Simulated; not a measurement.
# Sharvin conductance of V (Im-3m), part 3 of 3

Wanted: the ballistic conductance of V (Im-3m) along low-index directions, as a figure of merit for narrow wires.

unnamed code; plane-wave DFT, PBE, PAW files; ballistic transport by layer matching (Landauer), zero bias.

So far. Step 5 (Current along the normal of (111)): The ballistic conductance of the lead is 2.0e15 S/m², 0.62 % under the 2.0e15 S/m² of the last finished run, within the error estimates, leads' steps apart, of 3 and 2.1 %.

## Step 8: Transmission mesh of span 40 Å

This rung of the mesh ladder takes 18×18 points.

input.yaml

```yaml
crystal:
  lattice:
    - [2.6205928719, 0.0, 0.0]
    - [-0.8735309573, 2.4707186539, 0.0]
    - [0.0, 0.0, 4.2794102397]
  atoms:
    - { symbol: V, position: [0.0, 0.0, 0.0] }
    - { symbol: V, position: [0.5, 0.5, 0.5] }
hamiltonian:
  xc: pbe
scf:
  occupations: { method: fermi_dirac, width: 0.1 }
kpoints:
  mp_grid: { grid: [16, 16, 9] }
output:
  transmission:
    leads: [[0, 0]]
    kmesh: [18, 18]
    e_range: [-0.27, 0.27]
    de: 0.036
```

Started as:

```bash
$ dft run input.yaml --threads 4 --pin off --max-ram 14336MiB --backend cpu --events-out ev --progress --plain --runs-dir out
```

Numbers of over 12 decimals in the logs are rounded to 6 here.

Output:

```text
[...]
Crystal: 2 atoms, lattice volume = 27.708 Å³
Basis set: ecut = 420 eV, 525 PW (Γ)
Bands: 17, of which v1, the nominal top of the filled ones, is band 13 counted from 1 (12 counted from 0)
Symmetry: 16 space group operations
[...]
k-points: 365 of 2304
[...]
SCF iter   1: F=—  HF=-5824.867356 eV  |F-HF|=—  |Δ(HF+E_count)|=         —  Δρ=3.90e-3  dr2=1.20e-3  ethr=1.77e-3  ⟨swp⟩=3.8  Hψ=22526  notcnv=0
[...]
SCF iter   6: F=-5824.867771 eV  HF=-5824.867771 eV  |F-HF|=1.97e-10  |Δ(HF+E_count)|=  7.18e-10  Δρ=1.35e-6  dr2=3.22e-10  ethr=9.35e-12  ⟨swp⟩=1.0  Hψ=13945  notcnv=0
SCF 1 converged in 6 iterations: F = -5824.867771 eV  dr2 = 3.22e-10
[...]
transmission: 60 of 546 steps passed
transmission: 114 of 546 steps passed
[...]
transmission: 546 of 546 steps passed
SCF converged after 6 iterations
Free energy (F): -5824.867771 eV
[...]
Internal energy: -5824.748846 eV  (E = F + TS)
E sigma→0 (E₀):  -5824.808308 eV
Entropy (-TS):   -0.118925 eV (-59.462 meV/atom)
Fermi energy:    16.016784 eV
[...]
--- Band table (eV; the first three rows and the last of 365) ---
  k-point 0: bands = [... 9 lower, 12.9138, 14.9224, 16.4063, 16.4063, 16.4064, 17.5346, 18.3450, 18.3515]
  k-point 1: bands = [... 9 lower, 12.9013, 14.9619, 16.3551, 16.3959, 16.4924, 17.2271, 18.2923, 18.3491]
  k-point 2: bands = [... 9 lower, 12.8123, 15.0771, 16.2104, 16.3485, 16.6029, 16.7451, 18.1544, 18.2990]
  k-point 364: bands = [... 9 lower, 13.8041, 14.1889, 14.7622, 16.3881, 17.1273, 17.4622, 17.6987, 19.7522]
--- Transmission ---
  basis      : 63 plane waves across, 6 finite elements along
  points     : 91, standing for a mesh of 18 x 18
[...]
crystal 0  : V2, at the sites [0, 0], period 4.2794 Å: whole cells are its period
[...]
filled         : 18.3 meV over the level at which it is neutral
    channels       : 1.700617e0 a spin
[...]
slowest decay  : 0.0848 /Å at (0.5000, 0.1667)
```

Wall time 23 s (4 threads of Arm Neoverse V1, shared host); peak memory 0.41 GiB.

The run finished with changed settings (output.transmission.kmesh = [18, 18]); it serves as a test.

## Step 9: Transmission mesh of span 130 Å: output.transmission.kmesh = [54, 54]

This rung of the mesh ladder takes 54×54 points.

Changes to input.yaml since step 8:

```diff
@@ -17,3 +17,3 @@
     leads: [[0, 0]]
-    kmesh: [18, 18]
+    kmesh: [54, 54]
     e_range: [-0.27, 0.27]
```

Output:

```text
[...]
Crystal: 2 atoms, lattice volume = 27.708 Å³
Basis set: ecut = 420 eV, 525 PW (Γ)
Bands: 17, of which v1, the nominal top of the filled ones, is band 13 counted from 1 (12 counted from 0)
Symmetry: 16 space group operations
[...]
k-points: 365 of 2304
[...]
SCF iter   1: F=—  HF=-5824.867356 eV  |F-HF|=—  |Δ(HF+E_count)|=         —  Δρ=3.90e-3  dr2=1.20e-3  ethr=1.77e-3  ⟨swp⟩=3.8  Hψ=22526  notcnv=0
[...]
SCF iter   6: F=-5824.867771 eV  HF=-5824.867771 eV  |F-HF|=1.97e-10  |Δ(HF+E_count)|=  7.18e-10  Δρ=1.35e-6  dr2=3.22e-10  ethr=9.35e-12  ⟨swp⟩=1.0  Hψ=13945  notcnv=0
SCF 1 converged in 6 iterations: F = -5824.867771 eV  dr2 = 3.22e-10
[...]
transmission: 456 of 4542 steps passed
transmission: 912 of 4542 steps passed
[...]
transmission: 4542 of 4542 steps passed
SCF converged after 6 iterations
Free energy (F): -5824.867771 eV
[...]
Internal energy: -5824.748846 eV  (E = F + TS)
E sigma→0 (E₀):  -5824.808308 eV
Entropy (-TS):   -0.118925 eV (-59.462 meV/atom)
Fermi energy:    16.016784 eV
[...]
--- Band table (eV; the first three rows and the last of 365) ---
  k-point 0: bands = [... 9 lower, 12.9138, 14.9224, 16.4063, 16.4063, 16.4064, 17.5346, 18.3450, 18.3515]
  k-point 1: bands = [... 9 lower, 12.9013, 14.9619, 16.3551, 16.3959, 16.4924, 17.2271, 18.2923, 18.3491]
  k-point 2: bands = [... 9 lower, 12.8123, 15.0771, 16.2104, 16.3485, 16.6029, 16.7451, 18.1544, 18.2990]
  k-point 364: bands = [... 9 lower, 13.8041, 14.1889, 14.7622, 16.3881, 17.1273, 17.4622, 17.6987, 19.7522]
--- Transmission ---
  basis      : 63 plane waves across, 6 finite elements along
  points     : 757, standing for a mesh of 54 x 54
[...]
crystal 0  : V2, at the sites [0, 0], period 4.2794 Å: whole cells are its period
[...]
filled         : 19.7 meV over the level at which it is neutral
    channels       : 1.653292e0 a spin
[...]
slowest decay  : 0.0223 /Å at (0.2593, 0.0741)
```

The job ended after 2.8 min (4 threads; peak memory 0.41 GiB).

Numbers from this step:

```
free energy                                : -5824.8678 eV
energy at zero smearing                    : -5824.8083 eV
cell area                                  : 6.475 Å²
estimated errors of the lead's conductance : 0, 1.2, 2.2 % (band edges, k-mesh, distance from neutral)
lead conductance per cell                  : 1.690 G₀
```

Per spin. Table of open channels, zone mean, lead by energy, zero at the Fermi level:

| energy (eV) | open channels, zone mean, lead |
| --- | --- |
| -0.270 | 1.88 |
| -0.234 | 2.00 |
| -0.198 | 1.97 |
| -0.162 | 1.92 |
| -0.126 | 1.90 |
| -0.090 | 1.87 |
| -0.054 | 1.81 |
| -0.018 | 1.71 |
| 0.018 | 1.65 |
| 0.054 | 1.60 |
| 0.090 | 1.53 |
| 0.126 | 1.48 |
| 0.162 | 1.43 |
| 0.198 | 1.35 |
| 0.234 | 1.28 |
| 0.270 | 1.22 |

Open channels over k1 and k2. At -0.0180 eV from the Fermi level (the log's summary may quote the solved energy on the other side of it).

Values, 12 rows by 16 columns, each cell a mean:
```
2.00 2.00 2.00 1.26 1.00 0.93 1.85 2.00 2.00 2.02 2.62 1.17 1.00 1.57 2.00 2.00
2.00 2.00 2.00 1.26 1.00 1.49 0.47 1.77 2.00 2.22 2.82 1.17 1.00 1.06 1.61 1.98
1.16 1.22 1.22 1.06 1.09 1.85 0.80 0.35 0.67 1.09 1.11 1.03 1.00 1.00 1.00 1.00
0.80 1.23 1.44 1.22 2.14 2.78 2.28 2.20 2.22 2.11 2.00 1.79 1.07 1.16 1.79 1.49
1.95 1.09 0.41 0.95 2.53 2.23 2.84 3.00 3.00 2.95 2.35 2.00 1.09 2.27 2.63 2.18
2.00 2.00 1.70 0.23 1.57 2.77 3.00 3.00 3.00 3.00 2.98 1.98 0.33 1.93 2.00 2.00
2.00 2.00 2.00 0.66 1.69 2.70 3.00 3.00 3.00 3.00 2.87 1.99 0.30 0.92 1.95 2.00
2.12 2.74 2.70 1.06 1.85 2.06 2.65 3.00 3.00 2.77 2.26 2.84 1.76 1.00 0.75 1.33
1.00 1.36 1.03 1.00 1.37 1.88 1.89 1.79 1.78 1.93 2.96 1.95 1.13 1.15 1.22 1.09
1.22 1.04 1.00 1.00 1.00 1.16 1.43 0.90 0.66 0.05 1.71 1.06 1.00 1.43 1.44 1.44
2.00 1.95 1.32 1.00 1.00 2.66 2.49 2.00 2.00 1.31 0.78 1.26 1.00 1.96 2.00 2.00
2.00 2.00 1.93 1.00 1.00 2.00 2.02 2.00 2.00 2.00 1.12 1.09 1.00 1.90 2.00 2.00
```
Columns: k1 (b1) from -0.5 to 0.481; rows upwards: k2 (b2) from -0.5 to 0.481.

K parallel (0, 0); listed up to 1.5 Å⁻¹. Table of Im kz of the slowest decaying states by energy, zero at the Fermi level:

```csv
energy (eV),decay 1 (Å⁻¹),decay 2 (Å⁻¹),decay 3 (Å⁻¹),decay 4 (Å⁻¹)
-0.270,0.186,0.443,0.872,1.36
-0.234,0.171,0.431,0.859,1.35
-0.198,0.153,0.418,0.845,1.35
-0.162,0.132,0.406,0.831,1.35
-0.126,0.106,0.393,0.817,1.34
-0.090,0.0673,0.379,0.802,1.34
-0.054,0.365,0.786,1.33,-
-0.018,0.350,0.769,1.33,-
0.018,0.335,0.752,1.32,-
0.054,0.318,0.733,1.32,-
0.090,0.301,0.714,1.31,-
0.126,0.283,0.693,1.31,-
0.162,0.263,0.670,1.30,-
0.198,0.241,0.645,1.29,-
0.234,0.218,0.618,1.29,-
0.270,0.191,0.587,1.28,-
```

## Step 10: Conductance against the mesh

This step: plane-wave DFT, PBE, PAW files; ballistic transport by layer matching (Landauer), zero bias; conductance against the mesh across the current.

Table of ballistic conductance of the lead by span of the mesh:

```csv
span of the mesh (Å),ballistic conductance of the lead (S/m²)
20.0,1.9e15
40.0,2.1e15
80.0,2.0e15
130.0,2.0e15
```

## Step 11: Outcome

```
Sharvin conductance along the normal of (100) : 2.1e15 S/m²
Sharvin conductance along the normal of (110) : 2.0e15 S/m²
Sharvin conductance along the normal of (111) : 2.0e15 S/m²
DOS at the Fermi level per atom               : 1.86 states/eV an atom
r.m.s. Fermi speed                            : 4.2e5 m/s
resistivity × relaxation time                 : 8.0e-22 Ω m s
```

V (Im-3m) conducts ballistically at 2.0 to 2.1×10¹⁵ S/m², above copper's free-electron value, G0 k_F²/4π = 1.14×10¹⁵ S/m² for k_F = 1.36 Å⁻¹. The mean over these directions is 2.0×10¹⁵ S/m²; for a spherical Fermi surface 3/(4 G/A) would give ρλ = 3.7×10⁻¹⁶ Ω m², and narrow wires want a small ρλ. The best direction conducts 3.8 % more than the worst; with an error estimate of up to 3 % on each value, that isn't resolved. This Fermi surface has several sheets, so the spherical formula is a guide alone. With the measured resistivity, 20.2 µΩ cm at 300 K (CRC Handbook of Chemistry and Physics, 84th ed., 2003, Electrical Resistivity of Pure Metals), ρτ gives a relaxation time of 4.0 fs and a mean free path near 1.7 nm. A ballistic conductance counts channels; it says nothing of how often electrons scatter.

[Logs are printed without paths, hosts, clocks, repeated set-up lines and the standing remarks that a program may print on its own settings, such as how far it seeks lower states.]

[Hosts, paths, dates, database ids (printed as entryN), source tags and the programs' standing remarks are cut or masked in the printed files.]
